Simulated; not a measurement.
# Bands by layer and vacuum level of the (110) face of SrAlSi (18-atom slab), part 2 of 4

How far below the vacuum do the levels of the (110) face of SrAlSi (18-atom slab) lie, and where along the normal do they sit?

DFT, PBEsol, plane-wave PAW, default files, scalar-relativistic.

So far. Step 2 (The crystal that the slab is cut from): The run ends at a pressure of -1.34 GPa.

## 4. Bands by layer

The main run: bands along the zone's path, each state's share in the top and middle regions, the DOS and the planar potential.

Input file input.yaml:

```yaml
crystal:
  lattice:
    - [4.77949609, 0.0, 0.0]
    - [0.0, 7.3608352582, 0.0]
    - [0.0, 0.0, 26.6244505445]
  atoms:
    - { symbol: Sr, position: [0.0, -0.0275260015, 0.7067629668] }
    - { symbol: Al, position: [0.5, 0.3332725946, 0.7043821411] }
    - { symbol: Si, position: [0.5, 0.6696493009, 0.699216668] }
    - { symbol: Sr, position: [0.0, 0.4950431293, 0.6237397668] }
    - { symbol: Al, position: [0.5, 0.8309494745, 0.6203330269] }
    - { symbol: Si, position: [0.5, 0.1682388092, 0.620684954] }
    - { symbol: Sr, position: [0.0, 0.0, 0.539904863] }
    - { symbol: Al, position: [0.5, 0.333333333, 0.539904863] }
    - { symbol: Si, position: [0.5, 0.666666667, 0.539904863] }
    - { symbol: Sr, position: [0.0, 0.5, 0.460095137] }
    - { symbol: Al, position: [0.5, 0.833333333, 0.460095137] }
    - { symbol: Si, position: [0.5, 0.166666667, 0.460095137] }
    - { symbol: Si, position: [0.5, 0.6682388092, 0.379315046] }
    - { symbol: Sr, position: [0.0, -0.0049568707, 0.3762602332] }
    - { symbol: Al, position: [0.5, 0.3309494745, 0.3796669731] }
    - { symbol: Sr, position: [0.0, 0.4724739985, 0.2932370332] }
    - { symbol: Al, position: [0.5, 0.8332725946, 0.2956178589] }
    - { symbol: Si, position: [0.5, 0.1696493009, 0.300783332] }
kpoints:
  mp_grid: { grid: [8, 6, 1] }
scf:
  occupations: { method: fermi_dirac, width: 0.05 }
  n_extra_bands: 26
hamiltonian:
  xc: pbesol
  pseudopotentials: { kind: paw }
output:
  forces: true
  write_potential: true
  volumetric_format: []
  efg: { contact_densities: true }
  dos:
    projected:
      site_lists:
        layer_1: [1, 0, 2]
        layer_2: [4, 3, 5]
        layer_3: [8, 7, 6]
        middle: [9, 10, 11]
        other_layers: [12, 13, 14, 15, 16, 17]
    de: 0.05
    e_range: [-30, 12]
    method: { smearing: { sigma: 0.15, scheme: gaussian } }
  eigenstates:
    kpoints:
      - [0.5, 0.0, 0.0]
      - [0.45, 0.0, 0.0]
      - [0.4, 0.0, 0.0]
      - [0.35, 0.0, 0.0]
      - [0.3, 0.0, 0.0]
      - [0.25, 0.0, 0.0]
      # [... 28 more points ...]
      - [0.5, 0.125, 0.0]
      - [0.5, 0.0625, 0.0]
    e_range: [-8.0, 4.0]
    unfold:
      supercell_matrix: [[1, 0, 0], [0, 1, 0], [0, 0, 1]]
      layers:
        axis: 3
        edges: [0.149412, 0.41988, 0.41998, 0.580194, 0.580294, 0.856999]
```

Run with:

```
$ dft run input.yaml --threads 4 --pin off --max-ram 12288MiB --backend cpu --events-out ev --progress --plain --runs-dir out
```

Numbers of over 12 decimals in the logs are rounded to 6 here.

What it wrote:

```text
[...]
Sr: output.efg is read without spin–orbit coupling, which moves field gradients at and beside such atoms by some per cent and up to a factor of two; PAW files take it under magnetization.noncollinear and magnetization.spin_orbit
[...]
Crystal: 18 atoms, lattice volume = 936.677 Å³
Basis set: ecut = 420 eV, 18239 PW (Γ), exchange–correlation on 64×100×360 points (8 copies of the dense FFT grid, shifted against one another)
Bands: 77, of which v1, the nominal top of the filled ones, is band 51 counted from 1 (50 counted from 0)
Symmetry: 4 space group operations
[...]
k-points: 20 of 48 (time reversal used)
[...]
SCF iter   1: F=—  HF=-27832.464847 eV  |F-HF|=—  |Δ(HF+E_count)|=         —  Δρ=2.52e-3  dr2=1.47e-1  ethr=1.77e-3  ⟨swp⟩=10.7  Hψ=10084  notcnv=0  defer=183
[...]
SCF iter   8: F=-27832.436057 eV  HF=-27832.436057 eV  |F-HF|=5.97e-10  |Δ(HF+E_count)|=   5.60e-8  Δρ=1.11e-6  dr2=2.66e-8  ethr=9.80e-11  ⟨swp⟩=30.2  Hψ=17762  notcnv=0
SCF 1 converged in 8 iterations: F = -27832.436057 eV  dr2 = 2.66e-8
[...]
SCF converged after 8 iterations
Free energy (F): -27832.436057 eV
[...]
Internal energy: -27832.368312 eV  (E = F + TS)
E sigma→0 (E₀):  -27832.402184 eV
Entropy (-TS):   -0.067744 eV (-3.764 meV/atom)
Fermi energy:    1.411769 eV
[...]
--- Forces (eV/Å), atoms counted from 1 ---
  atom   1  Sr    -0.00000000     0.00955133     0.01075371
  atom   2  Al    -0.00000000    -0.01201939    -0.00306482
  atom   3  Si    -0.00000000    -0.01543910    -0.00953139
  atom   4  Sr     0.00000000    -0.00824951    -0.00575821
  atom   5  Al     0.00000000    -0.00061033    -0.00713885
  atom   6  Si     0.00000000     0.00987034     0.00516833
  atom   7  Sr     0.00000000     0.02821944     0.09645710
  atom   8  Al     0.00000000    -0.13823038     0.14385692
  atom   9  Si     0.00000000     0.12691006    -0.08291469
  atom  10  Sr     0.00000000     0.02821944    -0.09645710
  atom  11  Al     0.00000000    -0.13823038    -0.14385692
  atom  12  Si     0.00000000     0.12691006     0.08291469
  atom  13  Si     0.00000000     0.00987034    -0.00516833
  atom  14  Sr     0.00000000    -0.00824951     0.00575821
  atom  15  Al     0.00000000    -0.00061033     0.00713885
  atom  16  Sr    -0.00000000     0.00955133    -0.01075371
  atom  17  Al    -0.00000000    -0.01201939     0.00306482
  atom  18  Si    -0.00000000    -0.01543910     0.00953139
  max |Σ_I F_I| component: 4.93e-6 eV/Å
--- PAW observables at the nuclei: V_zz in 10²¹ V/m², potentials from the cell's mean, atoms counted from 1 ---
  atom   1  Sr V_zz =    +5.977028   η = 0.0018   by run symmetry: allowed
            electrostatic potential = -5500.370295 V   contact ρ = 400385.865787 e/Å³
  atom   2  Al V_zz =    -3.126017   η = 0.9725   by run symmetry: allowed
            electrostatic potential = -1222.226749 V   contact ρ = 10048.327100 e/Å³
  atom   3  Si V_zz =    -2.369203   η = 0.1668   by run symmetry: allowed
            electrostatic potential = -1353.554406 V   contact ρ = 12765.754962 e/Å³
  atom   4  Sr V_zz =    +2.399600   η = 0.1089   by run symmetry: allowed
            electrostatic potential = -5501.178622 V   contact ρ = 400384.700852 e/Å³
  atom   5  Al V_zz =    +2.186704   η = 0.7510   by run symmetry: allowed
            electrostatic potential = -1222.559297 V   contact ρ = 10044.592352 e/Å³
  atom   6  Si V_zz =    -1.658624   η = 0.2182   by run symmetry: allowed
            electrostatic potential = -1353.107764 V   contact ρ = 12763.658571 e/Å³
  atom   7  Sr V_zz =    -0.695302   η = 0.6427   by run symmetry: allowed
            electrostatic potential = -5501.012108 V   contact ρ = 400384.169376 e/Å³
  atom   8  Al V_zz =    +1.555365   η = 0.3566   by run symmetry: allowed
            electrostatic potential = -1222.387219 V   contact ρ = 10044.213279 e/Å³
  atom   9  Si V_zz =    +1.094964   η = 0.8488   by run symmetry: allowed
            electrostatic potential = -1353.086035 V   contact ρ = 12762.749968 e/Å³
  atom  10  Sr V_zz =    -0.695302   η = 0.6427   by run symmetry: allowed
            electrostatic potential = -5501.012108 V   contact ρ = 400384.169376 e/Å³
  atom  11  Al V_zz =    +1.555365   η = 0.3566   by run symmetry: allowed
            electrostatic potential = -1222.387219 V   contact ρ = 10044.213279 e/Å³
  atom  12  Si V_zz =    +1.094964   η = 0.8488   by run symmetry: allowed
            electrostatic potential = -1353.086035 V   contact ρ = 12762.749968 e/Å³
  atom  13  Si V_zz =    -1.658624   η = 0.2182   by run symmetry: allowed
            electrostatic potential = -1353.107764 V   contact ρ = 12763.658571 e/Å³
  atom  14  Sr V_zz =    +2.399600   η = 0.1089   by run symmetry: allowed
            electrostatic potential = -5501.178622 V   contact ρ = 400384.700852 e/Å³
  atom  15  Al V_zz =    +2.186704   η = 0.7510   by run symmetry: allowed
            electrostatic potential = -1222.559297 V   contact ρ = 10044.592352 e/Å³
  atom  16  Sr V_zz =    +5.977028   η = 0.0018   by run symmetry: allowed
            electrostatic potential = -5500.370295 V   contact ρ = 400385.865787 e/Å³
  atom  17  Al V_zz =    -3.126017   η = 0.9725   by run symmetry: allowed
            electrostatic potential = -1222.226749 V   contact ρ = 10048.327100 e/Å³
  atom  18  Si V_zz =    -2.369203   η = 0.1668   by run symmetry: allowed
            electrostatic potential = -1353.554406 V   contact ρ = 12765.754962 e/Å³
--- Band table (eV; the first three rows and the last of 20) ---
  k-point 0: bands = [... 47 lower, 0.8394, 0.9478, 1.3667, 1.4972, 1.9937, 2.0198, 2.1419, 2.4394, ... 22 higher]
  k-point 1: bands = [... 47 lower, 0.9076, 0.9971, 1.3349, 1.5503, 1.9382, 2.1794, 2.3224, 2.4303, ... 22 higher]
  k-point 2: bands = [... 47 lower, 0.8364, 0.8926, 1.1964, 1.6157, 1.8121, 1.9518, 2.3247, 2.6384, ... 22 higher]
  k-point 19: bands = [... 47 lower, 0.6031, 0.7798, 0.7798, 1.1384, 1.1384, 1.5507, 1.5507, 1.9634, ... 22 higher]
```

The job ended after 2.7 min (4 threads of Arm Neoverse V2, shared host; peak memory 3.3 GiB).

Numbers from this step:

| Item | Value |
| --- | --- |
| free energy | -27832.4361 eV |
| energy at zero smearing | -27832.4022 eV |
| smearing term TS | 0.06774 eV |
| Fermi energy | 1.412 eV |
| zero of energy | Fermi level |
| share of occupied states in no projected shell | 0.0196 of the occupied states in the window |
| DOS at the Fermi level | 8.317 states/eV/cell |
| work function, upper face | 3.798 eV |
| work function, lower face | 3.798 eV |

A(k,E), total over k along the path and E. Zero: Fermi level.

Ten even steps from '0' (0.3 eV⁻¹) to '9' (11.1 eV⁻¹), each cell a mean:
```
7789999888788888777789765677677666677
7778777888898766678654455434445677667
7665445567754346777886444443333345677
4444444434456765555545543221122234444
1122223334444445433455443322223321111
1111112344444443333333454432222111111
2222334433333333333333322233333223322
3344443223334444443333334544445554433
5555555555655555556666543344444445555
4444445556665556665544333322222334444
3333333332223333344566655555554454333
3332333322222122222223455455555543333
4444332221111122200000012333333344444
1122222222222211011111222233332221111
2221111111110000122222222222222111222
0000000011111112221111111000011221100
2221111111111222111111122222222222222
2222222222222211111111100000000001112
0000000000000000000000000000000000000
0000000000000000000000000000000000000
2222222222222111000000001111111112222
2222221111111122222211122211111112222
```
Columns: k along the path (Å⁻¹) from 0 to 2.17 (not evenly spaced); rows upwards: E (eV) from -7.7 to 3.49.

A(k,E), top over k along the path and E. Zero: Fermi level.

Ten even steps from '0' (0.09 eV⁻¹) to '9' (3.70 eV⁻¹), each cell a mean:
```
7899999999899988877789866788788766777
7788987889999876678754466544556787667
7765455567654456788887544444333345777
3333444434456776555545543221122234333
1122223344444445444455443222222221111
1111122344444433333333455432222211111
3333345433333333222222222344443233333
4445543333445555544433345555556665444
6666556666665566678887654455555555566
5555444555555455555544444322223334555
3333333332123333334445555555555554333
3333333322222111221122344455544433333
3344332211111122100000001222233344433
1111222222222211011111122223322211111
2111111111100000122222233333332111112
0000000011111112222221111000011221100
2222211111112222110111111111111122222
1111111111121111111111000000000000111
0000000000000000000000000000000000000
0000000000000000000000000000000000000
3333333333332211100000011111112222333
1111111111111122222222222222222221111
```
Columns: k along the path (Å⁻¹) from 0 to 2.17 (not evenly spaced); rows upwards: E (eV) from -7.7 to 3.49.

A(k,E), middle over k along the path and E. Zero: Fermi level.

Ten even steps from '_' (0.07 eV⁻¹) to '@' (3.81 eV⁻¹), each cell a mean:
```
****##%%%%@@@@##++++==++******##**++++++####**==============++++++++******
******++++==++**##****##**++====++**##**==--====--::::::::----==++++++****
++++====----====++####++----==**########**==--::--------------------++++++
======++++++==----====++++**++====****++--------::::::::::::::--==++======
..........::==----------======++==--::--++++--------------------::........
............::--------========------------========----::::::..............
..::::::::::----==------------------------------....::::::::::....::::::..
::::::::----::::..::::::::::::::::::..........::------::::::--------::::::
==========------========------::::::::::::::::....::::--------------======
----======++++++++**####****##########**==--::::::::::......::::::::------
--------::::::::----::::--==----==++****%%%%##++++==========----======----
------::::::----::..........::::----::::--==**##**++++++++++**##**==------
============--::::........::----::____________..--==++====++==--==++++++==
....::--==----------------::....__....::::::::::------====------::........
----::..................________..::::::::::::::::::::::::::::....::::----
________________................::............______..........::::....____
..........................::--::::........::::::--------------------::....
::::--------::::::::::::--::::::::::::::::......________________....::::::
__________________....____________________________________________________
__________________________________________________________________________
________________......____________________________________________________
::::::::::::::::::::::::::....____..__________________________......::::::
```
Columns: k along the path (Å⁻¹) from 0 to 2.17 (not evenly spaced); rows upwards: E (eV) from -7.7 to 3.49.

Peaks of A(k,E) at the labelled points: for each region the eleven nearest the zero at most, each over 6 % of that point's highest, and the highest may be left out; weight and spread sum the levels within three half widths or 0.3 eV, so near peaks share levels. Peaks of the spectral function, the first 40 of 132 rows:

```tsv
point	weight on	E (eV)	A (1/eV)	weight near the peak	rms spread of levels (eV)
X	total	-2.64	4.154	5	0.296
X	total	-2.28	5.465	3	0.167
X	total	-1.7	5.509	4	0.213
X	total	-1.24	6.973	5	0.238
X	total	-0.7	7.99	6	0.231
X	total	-0.18	3.962	3	0.264
X	total	0.22	3.668	3	0.254
X	total	0.44	3.465	2	0.124
X	total	1.16	3.067	1	0
X	total	1.78	5.502	4	0.203
X	total	2.44	9.435	8	0.273
X	top	-2.64	1.343	1.493	0.288
X	top	-2.28	1.816	1.012	0.168
X	top	-1.72	1.681	0.981	0.201
X	top	-1.26	2.658	1.539	0.175
X	top	-0.7	3.114	2.173	0.226
X	top	-0.18	1.566	1.142	0.256
X	top	0.22	1.347	1.176	0.26
X	top	0.44	1.331	0.756	0.124
X	top	1.16	1.05	0.347	0
X	top	2.44	3.471	2.772	0.253
X	top	2.9	3.43	2.031	0.234
X	middle	-2.94	2.628	1.509	0.149
X	middle	-2.28	1.829	0.973	0.165
X	middle	-1.68	2.194	1.183	0.177
X	middle	-0.96	2.047	1.703	0.224
X	middle	-0.7	1.759	1.651	0.237
X	middle	0.22	0.971	0.646	0.229
X	middle	1.16	0.963	0.305	0
X	middle	1.74	2.348	1.367	0.137
X	middle	2.02	1.864	2.175	0.288
X	middle	2.44	2.473	2.434	0.302
X	middle	2.86	3.406	2.403	0.249
Γ	total	-2.86	3.033	2	0.182
Γ	total	-2.5	3.197	3	0.3
Γ	total	-2.14	3.188	2	0.186
Γ	total	-1.3	8.457	7	0.212
Γ	total	-0.94	7.543	8	0.267
Γ	total	0.02	4.847	2	0.065
Γ	total	0.62	6.648	4	0.177
```

The DOS has structure finer than the step of the table below, so its rows give means over 1 eV, whole bins alone (the curve runs from -19.9 to 3.27 eV). Peaks (eV: height): total -17.8: 37.7, -17.3: 62.2, -7.1: 9.03, -0.8: 14.8; Si 3p -5.1: 3.77, -4.2: 2.15, -1.7: 7.58, -0.8: 8.69; Al 3p -7.1: 2.07, -1.7: 4.26, -0.4: 5.02, 2.0: 3.76; Si 3s -7.8: 4.59, -7.1: 5.32, 2.0: 1.11; Al 3s -8.3: 1.17, -5.1: 3.42, -4.2: 1.70, 2.0: 1.39.

* holds the states left over by the projection beside any projected weight of its own. The DOS by E, zero at the Fermi level; means over each step; 7 of 9 lines; values in states/eV/cell:

```tsv
E (eV)	total	Si 3p	Al 3p	Si 3s	Al 3s	Sr 4d*	Sr 5s
-19	0	0	0	0	0	0	0
-18	13.9	0.0673	0.0946	0.0109	0.0152	0	0.0113
-17	22.1	0.133	0.214	0.0182	0.0341	0	0.0250
-16	0	0	0	0	0	0	0
-15	0	0	0	0	0	0	0
-14	0	0	0	0	0	0	0
-13	0	0	0	0	0	0	0
-12	0	0	0	0	0	0	0
-11	0	0	0	0	0	0	0
-10	0.00289	4.2e-5	1.1e-4	0.00123	7.3e-4	0	7.5e-4
-9	2.28	0.0667	0.194	1.07	0.589	0.00532	0.315
-8	5.77	0.235	1.17	3.01	0.968	0.0215	0.278
-7	3.95	0.155	0.881	2.29	0.464	0.0202	0.0988
-6	0.244	0.107	0.0220	0.00944	0.0909	0.00183	0.00995
-5	5.20	2.20	0.493	0.363	1.93	0.0469	0.116
-4	3.69	1.48	0.605	0.393	0.985	0.0450	0.167
-3	6.71	3.04	2.10	0.361	0.568	0.104	0.470
-2	10.3	5.58	3.31	0.183	0.326	0.283	0.516
-1	11.2	6.35	3.09	0.253	0.282	0.742	0.375
0	8.51	2.35	3.71	0.191	0.605	1.31	0.316
1	7.35	1.50	2.27	0.322	0.444	2.28	0.517
2	11.3	1.62	2.80	0.762	0.951	4.02	1.11
```

Sums over each group's atoms; a table of it gives point samples, which can step over narrow peaks. The DOS of the group by E, zero at the Fermi level; 7 of 35 lines; values in states/eV:

```tsv
E (eV)	other layers: Si 3p	other layers: Al 3p	layer 1: Si 3p	layer 3: Si 3p	middle: Si 3p	layer 2: Si 3p	other layers: Si 3s
-18	0.0394	0.0550	0.0265	4.5e-4	4.5e-4	0.0129	0.00617
-16	0	0	0	0	0	0	0
-14	0	0	0	0	0	0	0
-12	0	0	0	0	0	0	0
-10	0	0	0	0	0	0	0
-8	0.0695	0.314	0.0339	0.0620	0.0620	0.0355	0.999
-6	0.00137	4.4e-4	2.2e-4	0.00253	0.00253	0.00116	1.7e-4
-4	0.429	0.128	0.152	0.160	0.160	0.277	0.118
-2	1.68	1.11	0.689	1.06	1.06	0.995	0.0592
0	0.908	1.37	0.544	0.312	0.312	0.364	0.0758
2	0.639	1.15	0.354	0.275	0.275	0.285	0.274
```

Simulated valence spectra by photon energy, shown to 13 eV, since a deeper line would dwarf them at some energies; the 100 % can be that line's tail at the edge; this run's widths, added to any smearing of the DOS itself: Gaussian 0.2 eV, Lorentzian 0.2 eV plus 0.05 an eV of depth. Intensity against binding energy, zero at the Fermi level; values in % of the maximum within 13 eV:

```tsv
binding energy (eV)	21.2 eV	100 eV	1486.7 eV	5950 eV	8047.8 eV
-1.0	2.74	2.72	3.38	2.67	2.54
-0.5	6.24	5.45	5.25	3.85	3.69
0.0	50.6	34.5	25.7	16.3	15.8
0.5	94.3	78.5	49.6	30.4	29.6
1.0	86.6	91.5	49.7	28.6	27.8
1.5	65.7	80.7	42.9	24.0	23.5
2.0	50.5	72.2	42.6	28.2	28.3
2.5	36.4	55.5	40.1	30.4	30.6
3.0	30.0	47.9	40.8	33.8	34.2
3.5	22.6	35.7	37.4	32.8	33.1
4.0	20.2	31.2	38.4	33.8	33.5
4.5	22.8	34.6	44.9	39.5	39.0
5.0	29.6	43.7	58.6	51.5	50.8
5.5	16.8	24.6	36.3	32.4	32.0
6.0	6.53	10.6	19.5	18.2	17.9
6.5	7.90	14.6	28.9	27.9	27.6
7.0	22.0	43.2	81.1	79.4	79.1
7.5	25.8	48.0	96.7	95.8	95.6
8.0	25.2	43.2	96.4	96.9	97.0
8.5	19.6	31.9	77.0	78.5	78.8
9.0	11.7	18.3	49.4	50.8	51.0
9.5	4.82	7.78	25.1	25.2	24.9
10.0	2.18	3.80	16.4	15.8	15.2
10.5	1.32	2.50	14.6	13.8	13.0
11.0	0.915	1.93	14.9	13.8	12.9
11.5	-	1.64	16.2	14.9	13.8
12.0	-	1.51	18.3	16.8	15.5
12.5	-	1.48	21.5	19.7	18.0
```

Maxima picked by a test of local sharpness, so broad peaks and shoulders can be missing; peaks within 0.45 eV of a curve's cut are left out. Valence peaks, by row:

```tsv
photon energy (eV)	binding energy (eV)	height (% of the maximum within 13 eV)	main shell	its share (%)
21.2	7.8	26.24	Si 3s	62.01
21.2	7.25	26.65	Si 3s	65.26
21.2	5.05	30.23	Al 3s	45.56
21.2	4.3	23.93	Al 3s	39.11
21.2	0.75	100	Sr 4d*	63.91
100	17.5	52.89	Sr 4p	95.7
100	7.25	51.71	Si 3s	71.95
100	5.05	44.5	Si 3p	44
100	4.3	36.63	Si 3p	43.07
100	1.7	84.05	Si 3p	70.01
100	0.8	100	Si 3p	70.34
1487	17.4	1385	Sr 4p	99.87
1487	7.8	100	Si 3s	75.67
1487	7.3	98.32	Si 3s	78.42
1487	5.1	59.94	Al 3s	57.98
1487	4.3	46.44	Al 3s	49.26
1487	2.8	42.13	Si 3s	25.24
1487	1.75	46.64	Si 3p	41.33
1487	0.8	55.89	Si 3p	35.83
5950	17.4	1260	Sr 4p	99.87
5950	7.8	100	Si 3s	76.9
5950	7.3	96.78	Si 3s	79.81
5950	5.1	52.75	Al 3s	62.62
5950	4.3	40.83	Al 3s	52.74
5950	3.45	33.03	Al 3s	36.02
5950	2.9	34.21	Si 3s	31.74
5950	1.85	29.01	Sr 5s	30.4
5950	0.8	32.74	Si 3s	32.85
8048	17.4	1148	Sr 4p	99.86
8048	7.8	100	Si 3s	76.92
8048	7.3	96.52	Si 3s	79.92
8048	5.1	52.05	Al 3s	62.74
8048	4.3	40.36	Al 3s	52.7
8048	2.9	34.65	Si 3s	31.32
8048	1.85	28.86	Sr 5s	36.35
8048	0.8	31.79	Si 3s	33.79
```

(Continued in part 3 of 4.)

[Logs are printed without paths, hosts, clocks, repeated set-up lines and the standing remarks that a program may print on its own settings, such as how far it seeks lower states.]

[Hosts, paths, dates, database ids (printed as entryN), source tags and the programs' standing remarks are cut or masked in the printed files.]

[Maps of the electrostatic potential energy from the program leave out the sawtooth potential of an applied field or a dipole correction, so their vacuum need not be flat; work functions include it.]
